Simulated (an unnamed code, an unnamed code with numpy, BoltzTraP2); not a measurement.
# AgBr: deformation potentials from strained cells

What does a small strain do to the gap and valleys of AgBr? The cell was relaxed beforehand at this level; its volume lies 8.0 % under that of the starting entry.

Program: the unnamed code. Level of theory: DFT LDA, scalar-relativistic, plane waves, PAW. Results are calculated unless marked as measured.

Most raw output is cut from this account.

The database entry behind the starting cell differs from later determinations by our own check (about 0.6 % short of the room-temperature cell), so it need not match the best structure at ambient conditions.

## Step 1: Starting point

The structure is cubic, space group Fm-3m (No. 225). The conventional cell has a = 5.584 Å, b = 5.584 Å, c = 5.584 Å, α = 90.00°, β = 90.00°, γ = 90.00°. Nearest to Ag lie 6 Br at 2.79 Å. Nearest to Br lie 6 Ag at 2.79 Å. Farther neighbours and most contacts between anions are not listed.

## Step 2: Tight relaxation

The runs that follow take small differences, which need a base closer to rest than an ordinary relaxation gives.

Input file input.yaml:

```yaml
crystal:
  lattice:
    - [0.0, 2.7921872034, 2.7921872034]
    - [2.7921872034, 0.0, 2.7921872034]
    - [2.7921872034, 2.7921872034, 0.0]
  atoms:
    - { symbol: Ag, position: [0.0, 0.0, 0.0] }
    - { symbol: Br, position: [0.5, 0.5, 0.5] }
kpoints:
  mp_grid: { grid: [10, 10, 10] }
hamiltonian:
  xc: lda
scf:
  occupations: { method: fixed }
output:
  forces: true
  stress: true
  eigenvalues: true
relax:
  adjacent_minimum: "off"
  f_tol: 0.001
  max_steps: 60
  cell: { stress_tol: 0.01 }
```

The run is started by

```sh
> dft run input.yaml --threads 2 --pin off --max-ram 5120MiB --backend cpu --events-out ev --progress --plain --runs-dir out
```

The job ended after 3.1 s (2 threads of Arm Neoverse V2, shared host; peak memory 0.3 GiB; 5.9 s of CPU time).

Little changed from the start: no atom moved by 0.005 Å and no cell edge by 0.1 %.

This step gave:

```
free energy                         : -10152.4716 eV
pressure                            : 1.18e-4 GPa
energy per atom                     : -5076.2358 eV
volume per atom                     : 21.76 Å³
VBM k                               : 0, 0, -0.5
CBM k                               : 0, 0, 0
gap on the ground-state mesh        : 0.3824 eV
direct gap on the ground-state mesh : 2.625 eV
```

## Step 3: Effective masses

Central differences along 13 directions give the curvature at each extremum. Two step lengths are used, which the caption names.

Input file input.yaml:

```yaml
crystal:
  lattice:
    - [0.0, 2.7919036265, 2.7919036265]
    - [2.7919036265, 0.0, 2.7919036265]
    - [2.7919036265, 2.7919036265, 0.0]
  atoms:
    - { symbol: Ag, position: [0.0, 0.0, 0.0] }
    - { symbol: Br, position: [0.5, 0.5, 0.5] }
kpoints:
  mp_grid: { grid: [10, 10, 10] }
hamiltonian:
  xc: lda
scf:
  occupations: { method: gaussian, width: 0.01 }
  n_extra_bands: 8
output:
  eigenvalues: true
  eigenstates:
    kpoints:
      - [0.0, 0.0, 0.0]
      - [0.0, 0.003554762, 0.003554762]
      - [0.003554762, 0.0, 0.003554762]
      - [0.003554762, 0.003554762, 0.0]
      - [0.002513596, 0.002513596, 0.005027193]
      - [-0.002513596, 0.002513596, 0.0]
      - [0.002513596, 0.005027193, 0.002513596]
      - [-0.002513596, 0.0, 0.002513596]
      [... 151 more points cut here ...]
checkpoint:
  read: start.run
  write: ck
  compress: false
  write_wavefunctions: false
  write_every: 100000
```

Run time: 2.7 s. Hardware: 2 threads; peak memory 0.28 GiB.

Numbers from this step:

```
gap                             : 0.3824 eV
least direct gap at the extrema : 2.625 eV
```

Principal masses from central differences at 0.008 and 0.03 1/Å; none where several bands meet, where no mass tensor could be fitted or where the gap at the point is too small for a parabola. Band extrema:

```csv
band,point,k1,k2,k3,valleys in the zone,degeneracy,E - E_VBM (eV),direct gap there (eV),m1 (m_e),m2 (m_e),m3 (m_e),DOS mass of one valley (m_e),conductivity mass (m_e),non-parabolicity (1/eV)
conduction,Γ,0,0,0,1,1,0.3824,2.625,0.174,0.174,0.174,0.174,0.174,-
conduction,X,0,-0.5,-0.5,3,1,1.159,3.732,0.288,0.288,0.456,0.336,0.328,-
valence,L,0,0,-0.5,4,2,0,3.259,-,-,-,-,-,-
```

The refined gap is 0.382 eV, within a few meV of the value on the ground-state mesh.

## Step 4: Strained cell: uniform, +0.5 %

Uniform scaling of the cell gives the volume potentials and the stiffness against it.

The cell differs from the one that the last finished run ended in (a 3.948 → 3.968 Å, b 3.948 → 3.968 Å, c 3.948 → 3.968 Å).

Input file input.yaml:

```yaml
crystal:
  lattice:
    - [0.0, 2.8058631446, 2.8058631446]
    - [2.8058631446, 0.0, 2.8058631446]
    - [2.8058631446, 2.8058631446, 0.0]
  atoms:
    - { symbol: Ag, position: [0.0, 0.0, 0.0] }
    - { symbol: Br, position: [0.5, 0.5, 0.5] }
kpoints:
  mp_grid: { grid: [8, 8, 8] }
hamiltonian:
  xc: lda
scf:
  occupations: { method: gaussian, width: 0.01 }
  n_extra_bands: 7
output:
  forces: true
  stress: true
  eigenvalues: true
  eigenstates:
    kpoints:
      - [0.0, 0.0, 0.0]
      - [0.0, 0.5, 0.0]
      - [0.5, 0.0, 0.0]
      - [0.0, 0.0, 0.5]
      - [0.5, 0.5, 0.5]
  write_potential: true
  volumetric_format: npy
```

Wall time 0.86 s (2 threads); peak memory 0.3 GiB.

From the run's Fermi level; bands 1 to 13 are filled. Levels at the listed points:

```
 k1   k2   k3  band 11 (eV)  band 12 (eV)  band 13 (eV)  band 14 (eV)  band 15 (eV)  band 16 (eV)
  0    0    0        -2.375        -2.375        -2.375         0.189         9.652         9.652
  0  0.5    0        -2.609       -0.1896       -0.1896         3.114         6.266         6.266
0.5    0    0        -2.609       -0.1896       -0.1896         3.114         6.266         6.266
  0    0  0.5        -2.609       -0.1896       -0.1896         3.114         6.266         6.266
0.5  0.5  0.5        -2.609       -0.1896       -0.1896         3.114         6.266         6.266
```

The pressure is -0.91 GPa.

The run ends at a pressure of -0.91 GPa.

## Step 5: Strained cell: uniform, -0.5 %

The opposite sign, so that central differences cancel the even orders.

The cell differs from the one that the last finished run ended in (a 3.968 → 3.929 Å, b 3.968 → 3.929 Å, c 3.968 → 3.929 Å).

input.yaml, as its differences from that of step 4:

```diff
@@ -2,5 +2,5 @@
   lattice:
-    - [0.0, 2.8058631446, 2.8058631446]
-    - [2.8058631446, 0.0, 2.8058631446]
-    - [2.8058631446, 2.8058631446, 0.0]
+    - [0.0, 2.7779441084, 2.7779441084]
+    - [2.7779441084, 0.0, 2.7779441084]
+    - [2.7779441084, 2.7779441084, 0.0]
   atoms:
```

Elapsed: 0.86 s, on 2 threads; peak memory 0.3 GiB.

From the run's Fermi level; bands 1 to 13 are filled. Levels at the listed points:

```
 k1   k2   k3  band 11 (eV)  band 12 (eV)  band 13 (eV)  band 14 (eV)  band 15 (eV)  band 16 (eV)
  0    0    0        -2.495        -2.495        -2.495        0.1934         9.642         9.642
  0  0.5    0        -2.722       -0.1939       -0.1939         3.018         6.195         6.195
0.5    0    0        -2.722       -0.1939       -0.1939         3.018         6.195         6.195
  0    0  0.5        -2.722       -0.1939       -0.1939         3.018         6.195         6.195
0.5  0.5  0.5        -2.722       -0.1939       -0.1939         3.018         6.195         6.195
```

The pressure is 0.99 GPa.

The run ends at a pressure of 0.99 GPa.

## Step 6: Strained cell: along z, +0.5 %

A stretch along z lowers the symmetry: it can split degenerate edges and shift valleys on the z axis against those on x and y.

The cell differs from the one that the last finished run ended in (a 3.929 → 3.958 Å, b 3.929 → 3.958 Å, c 3.929 → 3.948 Å).

input.yaml, as its differences from that of step 5:

```diff
@@ -2,5 +2,5 @@
   lattice:
-    - [0.0, 2.7779441084, 2.7779441084]
-    - [2.7779441084, 0.0, 2.7779441084]
-    - [2.7779441084, 2.7779441084, 0.0]
+    - [0.0, 2.7919036265, 2.8058631446]
+    - [2.7919036265, 0.0, 2.8058631446]
+    - [2.7919036265, 2.7919036265, 0.0]
   atoms:
```

It took 1.4 s on 2 threads; peak memory 0.3 GiB.

From the run's Fermi level; bands 1 to 13 are filled. Levels at the listed points:

```csv
k1,k2,k3,band 11 (eV),band 12 (eV),band 13 (eV),band 14 (eV),band 15 (eV),band 16 (eV)
0,0,0,-2.43,-2.43,-2.41,0.1817,9.632,9.646
0,0.5,0,-2.654,-0.2166,-0.1821,3.074,6.209,6.261
0.5,0,0,-2.654,-0.2166,-0.1821,3.074,6.209,6.261
0,0,0.5,-2.654,-0.2166,-0.1821,3.074,6.209,6.261
0.5,0.5,0.5,-2.654,-0.2166,-0.1821,3.074,6.209,6.261
```

At this level the gap is 0.36 eV on the k-mesh of the self-consistent run, which can miss the band edges.

## Step 7: Strained cell: along z, -0.5 %

The cell differs from the one that the last finished run ended in (a 3.958 → 3.938 Å, b 3.958 → 3.938 Å, γ 59.8 → 60.2°).

input.yaml, as its differences from that of step 6:

```diff
@@ -2,4 +2,4 @@
   lattice:
-    - [0.0, 2.7919036265, 2.8058631446]
-    - [2.7919036265, 0.0, 2.8058631446]
+    - [0.0, 2.7919036265, 2.7779441084]
+    - [2.7919036265, 0.0, 2.7779441084]
     - [2.7919036265, 2.7919036265, 0.0]
```

The job ended after 1.4 s (2 threads; peak memory 0.3 GiB).

From the run's Fermi level; bands 1 to 13 are filled. Levels at the listed points:

| k1 | k2 | k3 | band 11 (eV) | band 12 (eV) | band 13 (eV) | band 14 (eV) | band 15 (eV) | band 16 (eV) |
| --- | --- | --- | --- | --- | --- | --- | --- | --- |
| 0 | 0 | 0 | -2.477 | -2.457 | -2.457 | 0.1831 | 9.633 | 9.633 |
| 0 | 0.5 | 0 | -2.692 | -0.2183 | -0.1835 | 3.042 | 6.184 | 6.238 |
| 0.5 | 0 | 0 | -2.692 | -0.2183 | -0.1835 | 3.042 | 6.184 | 6.238 |
| 0 | 0 | 0.5 | -2.692 | -0.2183 | -0.1835 | 3.042 | 6.184 | 6.238 |
| 0.5 | 0.5 | 0.5 | -2.692 | -0.2183 | -0.1835 | 3.042 | 6.184 | 6.238 |

The run ends at a pressure of 0.33 GPa.

## Step 8: Strained cell: shear along [111], +0.5 %

A shear along [111] gives the trigonal potential and C44.

The cell differs from the one that the last finished run ended in (a 3.938 → 3.968 Å, b 3.938 → 3.968 Å, c 3.948 → 3.968 Å, α 59.9 → 59.3°, β 59.9 → 59.3°, γ 60.2 → 59.3°).

input.yaml, as its differences from that of step 7:

```diff
@@ -2,5 +2,5 @@
   lattice:
-    - [0.0, 2.7919036265, 2.7779441084]
-    - [2.7919036265, 0.0, 2.7779441084]
-    - [2.7919036265, 2.7919036265, 0.0]
+    - [0.0279190363, 2.8058631446, 2.8058631446]
+    - [2.8058631446, 0.0279190363, 2.8058631446]
+    - [2.8058631446, 2.8058631446, 0.0279190363]
   atoms:
```

Run time: 1.5 s. Hardware: 2 threads; peak memory 0.31 GiB.

From the run's Fermi level; bands 1 to 13 are filled. Levels at the listed points:

| k1 | k2 | k3 | band 11 (eV) | band 12 (eV) | band 13 (eV) | band 14 (eV) | band 15 (eV) | band 16 (eV) |
| --- | --- | --- | --- | --- | --- | --- | --- | --- |
| 0 | 0 | 0 | -2.499 | -2.409 | -2.409 | 0.1851 | 9.514 | 9.708 |
| 0 | 0.5 | 0 | -2.659 | -0.2047 | -0.1854 | 3.042 | 6.133 | 6.257 |
| 0.5 | 0 | 0 | -2.659 | -0.2047 | -0.1854 | 3.042 | 6.133 | 6.257 |
| 0 | 0 | 0.5 | -2.659 | -0.2047 | -0.1854 | 3.042 | 6.133 | 6.257 |
| 0.5 | 0.5 | 0.5 | -2.698 | -0.2011 | -0.2011 | 3.122 | 6.329 | 6.329 |

The run ends at a pressure of 0.00 GPa.

## Step 9: Strained cell: shear along [111], -0.5 %

The cell differs from the one that the last finished run ended in (a 3.968 → 3.929 Å, b 3.968 → 3.929 Å, c 3.968 → 3.929 Å, α 59.3 → 60.7°, β 59.3 → 60.7°, γ 59.3 → 60.7°).

input.yaml, the sections that differ from step 8:

```yaml
crystal:
  lattice:
    - [-0.0279190363, 2.7779441084, 2.7779441084]
    - [2.7779441084, -0.0279190363, 2.7779441084]
    - [2.7779441084, 2.7779441084, -0.0279190363]
  atoms:
    - { symbol: Ag, position: [0.0, 0.0, 0.0] }
    - { symbol: Br, position: [0.5, 0.5, 0.5] }
# kpoints, hamiltonian, scf, output: as in step 8
```

Wall time 1.5 s (2 threads); peak memory 0.3 GiB.

From the run's Fermi level; bands 1 to 13 are filled. Levels at the listed points:

| k1 | k2 | k3 | band 11 (eV) | band 12 (eV) | band 13 (eV) | band 14 (eV) | band 15 (eV) | band 16 (eV) |
| --- | --- | --- | --- | --- | --- | --- | --- | --- |
| 0 | 0 | 0 | -2.466 | -2.466 | -2.379 | 0.1865 | 9.579 | 9.579 |
| 0 | 0.5 | 0 | -2.676 | -0.2066 | -0.1868 | 3.082 | 6.2 | 6.329 |
| 0.5 | 0 | 0 | -2.676 | -0.2066 | -0.1868 | 3.082 | 6.2 | 6.329 |
| 0 | 0 | 0.5 | -2.676 | -0.2066 | -0.1868 | 3.082 | 6.2 | 6.329 |
| 0.5 | 0.5 | 0.5 | -2.64 | -0.1907 | -0.1907 | 3.005 | 6.127 | 6.127 |

The run ends at a pressure of 0.00 GPa.

## Step 10: Deformation potentials

Levels of different cells share no zero. Differences between bands need none; single edges are taken against the potential at the nuclei and a deep semicore band.

This step: DFT LDA, scalar-relativistic, plane waves, PAW (unnamed code with numpy post-processing).

Numbers from this step:

```yaml
bulk_modulus: 63.4 GPa
conduction_volume_potential: -4.426 eV, from the deepest semicore band
valence_volume_potential: -4.135 eV, from the deepest semicore band
c11: 96.5 GPa
c12: 46.8 GPa
c44: 7.4 GPa
volume_deformation_potential_of_the_gap: -0.291 eV, dE_gap/dlnV
pressure_coefficient_of_the_gap: 4.6 meV/GPa
```

Central differences at +-0.005; hydro per unit volume strain; trig: xy = yz = xz; mean over a degenerate set; potential at the nuclei: smooth potential under a Gaussian of 0.2 Å, mean over atoms; neither reference gives absolute potentials. Deformation, by row:

```
strain        band  point  kx (Å⁻¹)  ky (Å⁻¹)  kz (Å⁻¹)  dE/d(strain), from the electrostatic potential at the nuclei (eV)  the same from the deepest semicore band (eV)  lowest branch less the mean (eV)  highest branch less the mean (eV)
 hydro  conduction      Γ         0         0         0                                                             -4.492                                        -4.426                                 -                                  -
 hydro     valence      L    -0.563     0.563    -0.563                                                             -4.201                                        -4.135                                 0                                  0
    zz  conduction      Γ         0         0         0                                                             -4.498                                        -4.426                                 -                                  -
    zz     valence      L    -0.563     0.563    -0.563                                                             -4.207                                        -4.135                            -3.469                              3.469
  trig  conduction      Γ         0         0         0                                                             -0.003                                        -0.001                                 -                                  -
  trig     valence      L    -0.563     0.563    -0.563                                                              0.299                                         0.302                            -1.951                              1.951
  trig     valence      L    -0.563    -0.563    -0.563                                                             -0.898                                        -0.896                                 0                                  0
```

One per cent more volume, by uniform scaling, moves the gap of 0.38 eV by -3 meV.

## Step 11: What came out

* bulk modulus: 63.4 GPa
* conduction volume potential: -4.426 eV, from the deepest semicore band
* valence volume potential: -4.135 eV, from the deepest semicore band
* C11: 96.5 GPa
* C12: 46.8 GPa
* C44: 7.4 GPa
* volume deformation potential of the gap: -0.291 eV, dE_gap/dlnV
* pressure coefficient of the gap: 4.6 meV/GPa

The gap changes by -0.29 eV per unit of uniform volume strain, and by 5 meV per GPa of hydrostatic pressure. The gap hardly moves with uniform scaling of the cell. Differences between bands need no reference. Shifts of a single edge depend on the reference, and neither one used here is absolute. Spin–orbit coupling is left out, which can shift and split bands of the heavier elements.

[Launcher and loader lines and one remark on files are left out of these logs.]

[Logs are printed without paths, hosts, clocks, repeated set-up lines and the standing remarks that a program may print on its own settings, such as how far it seeks lower states.]

[Hosts, paths, dates, database ids (printed as entryN), source tags and the programs' standing remarks are cut or masked in the printed files.]
